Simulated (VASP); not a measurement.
# Bulk modulus of hexagonal boron nitride under uniform scaling, from the normalised-stress plot

Hexagonal BN is a layered crystal, used as a solid lubricant and as the starting material for the cubic form made in presses. Anyone modelling it under load wants to replace a set of costly runs by a short equation of state, and to know whether that equation holds beyond the runs it was fitted to. Here six computed pressures are to give a bulk modulus and its pressure derivative, and these are to predict the pressure of a seventh, more compressed cell. The first attempt at that prediction contains an error, which is found and corrected further on.

The cell is scaled at fixed shape, and "pressure" means a third of the trace of the stress. The starting structure came from the Crystallography Open Database.

| quantity | symbol | value | unit | origin |
| --- | --- | --- | --- | --- |
| volume an atom at the scale 0.98 | $V_{-}$ | 8.5101 | Å³ | computed [1] |
| pressure there (a third of the trace of the stress) | $P_{-}$ | 5.382 | GPa | computed [1] |
| volume an atom at the scale 1 | $V_{c}$ | 8.6838 | Å³ | computed [1] |
| pressure there (a third of the trace of the stress) | $P_{c}$ | −0.007 | GPa | computed [1] |
| volume an atom at the scale 1.02 | $V_{+}$ | 8.8575 | Å³ | computed [1] |
| pressure there (a third of the trace of the stress) | $P_{+}$ | −4.926 | GPa | computed [1] |
| volume an atom of the withheld run | $V^*$ | 8.1628 | Å³ | from the cell |

[1] Computed: VASP 6.6.1, plane waves and PAW, Kohn-Sham DFT, LDA.

## From the energy to a straight line

The Eulerian strain, positive in compression, is

$$f=\tfrac12\left[\left(\frac{V_0}{V}\right)^{2/3}-1\right],\qquad \frac{V}{V_0}=(1+2f)^{-3/2}.$$

Differentiation gives

$$\frac{df}{dV}=-\frac{1}{3V_0}\left(\frac{V_0}{V}\right)^{5/3}=-\frac{(1+2f)^{5/2}}{3V_0}.$$

The energy is expanded about $V_0$. The linear term is absent because the pressure vanishes there, and the series is cut after the cubic term, which is the one approximation of the law:

$$E=E_0+\tfrac92KV_0f^2\left(1+\tfrac23\xi f\right).$$

With $P=-(dE/df)(df/dV)$ and $dE/df=9KV_0f(1+\xi f)$,

$$P=3Kf(1+2f)^{5/2}(1+\xi f).$$

To identify $K$ and $\xi$, the bulk modulus is formed:

$$B=-V\frac{dP}{dV}=\frac{1+2f}{3}\frac{dP}{df}.$$

For small $f$, $P=3K[f+(5+\xi)f^2+\dots]$, so $B=K[1+(12+2\xi)f+\dots]$. At $f=0$ this gives $K=B_0$ and

$$B'=\frac{dB/df}{dP/df}=\frac{12+2\xi}{3},\qquad \xi=\tfrac32(B'-4).$$

Dividing $P$ by its known factor defines the normalised stress

$$F=\frac{P}{3f(1+2f)^{5/2}}=B_0+\tfrac32B_0(B'-4)f.$$

The intercept is the modulus. The slope is zero for $B'=4$ and negative for a smaller $B'$.

## The volume of zero pressure

Every $f$ needs $V_0$. A parabola through the three middle rows, equally spaced in volume, has at $V_c$ the slope and curvature

$$D_1=\frac{P_+-P_-}{V_+-V_-}=\frac{-4.926-5.382}{8.8575-8.5101}=-29.67\ \text{GPa/Å}^3,$$

$$D_2=\frac{2}{0.3474}\left[\frac{-4.919}{0.1737}-\frac{-5.389}{0.1737}\right]=15.6\ \text{GPa/Å}^6.$$

Setting $P_c+D_1x+\tfrac12D_2x^2=0$, with $x=V_0-V_c$, and putting the first estimate $x=-P_c/D_1$ into the small quadratic term gives

$$V_0=V_c-\frac{P_c}{D_1}-\frac{D_2}{2D_1}\left(\frac{P_c}{D_1}\right)^2.$$

Here $P_c/D_1=2.359\times10^{-4}$ Å³ and the quadratic term is negligible, so $V_0=8.6836$ Å³.

## The fit

For the row at 8.5101 Å³,

$$f=\tfrac12\left[\left(\frac{8.6836}{8.5101}\right)^{2/3}-1\right]=0.00677,$$

$$F=\frac{5.382}{3\times0.00677\times(1+2\times0.00677)^{5/2}}=256.2\ \text{GPa}.$$

The other rows follow in the same way. The row at $V_c$ is left out, since there $F$ is a quotient of two nearly vanishing numbers.

Runs in the fit, with the Eulerian strain and the normalised stress; u = 100f less its mean, w = F less its mean; the sums of the last two columns are S_xx and S_xy (computed: VASP 6.6.1, plane waves and PAW, Kohn-Sham DFT, LDA):

| V (Å³ an atom) | P (GPa) | 100f | F (GPa) | u | w | u² | u·w |
| --- | --- | --- | --- | --- | --- | --- | --- |
| 8.3365 | 11.283 | 1.378 | 255.0 | 1.7378 | −2.96 | 3.0199 | −5.144 |
| 8.5101 | 5.382 | 0.677 | 256.2 | 1.0368 | −1.76 | 1.0750 | −1.825 |
| 8.8575 | −4.926 | −0.657 | 258.3 | −0.2972 | 0.34 | 0.0883 | −0.101 |
| 9.0312 | −9.419 | −1.291 | 259.6 | −0.9312 | 1.64 | 0.8671 | −1.527 |
| 9.2048 | −13.524 | −1.906 | 260.7 | −1.5462 | 2.74 | 2.3907 | −4.237 |
| sum |  | −1.799 | 1289.8 |  |  | 7.4410 | −12.834 |
| mean |  | −0.3598 | 257.96 |  |  |  |  |

With $X=100f$, the line $F=a+bX$ is chosen to minimise $\sum(F_i-a-bX_i)^2$. The derivative with respect to $a$ gives $a=\bar F-b\bar X$. The derivative with respect to $b$ then gives $\sum u_i(w_i-bu_i)=0$, or $b=S_{xy}/S_{xx}$:

$$b=\frac{-12.834}{7.4410}=-1.72\ \text{GPa},$$

$$B_0=a=257.96-(-1.72)(-0.3598)=257.34\ \text{GPa}.$$

The slope in $f$ itself is $100b$, so

$$B'=4+\frac{200\,b}{3B_0}=4+\frac{200\times(-1.72)}{3\times257.34}=3.55.$$

Residuals of the line, F less (intercept + slope × 100f) (arithmetic):

| 100f | F | line | residual |
| --- | --- | --- | --- |
| 1.378 | 255.0 | 254.97 | 0.03 |
| 0.677 | 256.2 | 256.18 | 0.02 |
| −0.657 | 258.3 | 258.47 | −0.17 |
| −1.291 | 259.6 | 259.56 | 0.04 |
| −1.906 | 260.7 | 260.62 | 0.08 |

The root of the sum of squared residuals over $n-2=3$ is $s=0.11$ GPa. Half a unit in the last printed digit of $100f$ moves $F$ by about 0.2 GPa in the row at $-0.657$, which covers the largest residual. No curvature can be read from the others.

## The withheld volume, first attempt

The withheld cell has $V^*=8.1628$ Å³ an atom. With the modulus known, the pressure is the modulus times the relative compression:

$$P^*=B_0\frac{V_0-V^*}{V_0}=257.34\times\frac{8.6836-8.1628}{8.6836}=15.434\ \text{GPa}.$$

The rows already fitted offer a check. From 8.6838 to 8.5101 Å³ the pressure rises by 5.389 GPa, and over the next, practically equal step to 8.3365 Å³ by about 5.9 GPa. The withheld cell lies one more such step down, yet the result exceeds 11.283 GPa by only about 4.2 GPa. The steps should go on growing, so the value is too low.

The fault is the use of Hooke's law, which makes $P$ linear in $V$. Its modulus, $-V\,dP/dV=B_0V/V_0=B_0-P$, falls under compression, which amounts to $B'=-1$. The fit has just found a modulus that rises. The lopsided pressures about $V_0$, 5.382 GPa on one side and −4.926 GPa on the other, show the same thing.

## The prediction corrected

The fitted line must be read at the strain of the withheld cell and turned back into a pressure:

$$100f^*=\frac{100}{2}\left[\left(\frac{8.6836}{8.1628}\right)^{2/3}-1\right]=2.105,$$

$$c^*=3f^*(1+2f^*)^{5/2}=3\times0.02105\times(1.0421)^{5/2}=0.07001,$$

$$P^*=c^*(a+b\,X^*)=0.07001\times(257.34-1.72\times2.105)=17.763\ \text{GPa}.$$

A level line, $B'=4$, would give $P_2^*=0.07001\times257.34=18.016$ GPa.

The value $100f^*=2.105$ lies well outside the fitted range, so the error of the slope counts. For independent scatter $s$, the variance of a new row is $s^2$, that of the mean $s^2/n$ and that of the slope $s^2/S_{xx}$. The last two are uncorrelated because $\sum u_i=0$. Hence

$$\sigma_{\rm pred}=s\sqrt{1+\frac1n+\frac{(X^*-\bar X)^2}{S_{xx}}}=0.11\sqrt{1+\frac15+\frac{(2.105+0.3598)^2}{7.4410}}=0.16\ \text{GPa},$$

and as a pressure $\sigma_P=c^*\sigma_{\rm pred}=0.011$ GPa. The runs are deterministic, so this is a yardstick and not a probability.

| quantity | model | reference value | unit | model less reference |
| --- | --- | --- | --- | --- |
| pressure at the withheld volume, third-order line | 17.763 | 17.752 (a) | GPa | +0.011 (+0.1 %) |
| pressure there, second order (B' = 4) | 18.016 | 17.752 (a) | GPa | +0.26 (+1.5 %) |
| bulk modulus, against a third-order fit to the total energies of all seven volumes | 257.34 | 257.0 (b) | GPa | +0.34 (+0.1 %) |
| pressure derivative, against that fit | 3.55 | 3.53 (b) | – | +0.020 (+0.6 %) |
| volume of zero pressure, against the minimum of that fit | 8.6836 | 8.6891 (b) | Å³ | −0.0055 (−0.1 %) |

(a) Full calculation of the withheld volume, by VASP 6.6.1, plane waves and PAW, Kohn-Sham DFT, LDA.

(b) Full calculation: VASP 6.6.1, plane waves and PAW, Birch-Murnaghan fit, LDA.

## What the agreement means

The references are calculations at the same LDA level, so the comparison tests the equation of state and not the functional. The third-order prediction differs from the withheld run by about the yardstick itself, or 0.1 %. The level line misses by over twenty times that yardstick, so the small negative slope is real and needed.

The zero-stress volume lies 0.0055 Å³ below the energy minimum, which corresponds to roughly 0.16 GPa of pressure. An incomplete plane-wave basis gives this sign: the stress is taken at a fixed set of waves and misses the energy gained as more waves enter a larger cell, so it comes out too tensile. The run that first relaxed the cell bears this out. It kept the set of waves belonging to its larger starting cell, and with that set the same final cell has a slightly lower energy. Divided by the difference in volume between the two cells, the lowering amounts to roughly 0.14 GPa, which is most of the offset. The offset also accounts for the sign and order of the difference in modulus, because at the smaller volume the crystal is stiffer by about $B'\times0.16$, or 0.6 GPa. Using the energy minimum as $V_0$ in the plot would have shifted $F$ by about 3 % in the rows nearest $V_0$, in opposite directions on the two sides, and bent the line.

The larger limit lies in the path of compression. Uniform scaling forces the stiff bonds within the layers to shorten in the same proportion as the weakly bound gaps between them. The full calculation of the withheld cell shows the result: the stress along the layers is about 26 GPa, that across them less than 1 GPa. Under hydrostatic pressure the gaps would take up most of the volume change, and the modulus would be much smaller. The values $B_0=257.34$ GPa and $B'=3.55$ therefore serve for the mean stress of a uniformly scaled crystal, and must not be used for hexagonal BN in a pressure cell.

Wall times in the study that this comes from, which may hold more runs than are used here (VASP, BN, 4 atoms, cutoff 520 eV), all on 4 MPI ranks of Intel Xeon Platinum 8259CL at 2.50GHz (Skylake/Cascade Lake), shared host:

| run | level | k-mesh | runs | wall time |
| --- | --- | --- | --- | --- |
| cell relaxation | LDA | 10×10×4 | 2 | 9.2 to 40 s each |
| SCF | LDA | 10×10×4 | 9 | 6.8 to 10 s each |
| SCF and bands | LDA | 10×10×4 | 1 | 28 s |
| SCF and DOS | LDA | 15×15×5 | 1 | 19 s |
| SCF and optical response | LDA | 15×15×5 | 1 | 36 s |
| SCF | LDA | 6×6×2 | 1 | 4.4 s |
| SCF and bands | HSE06 | 6×6×2 | 1 | 4.4 min |
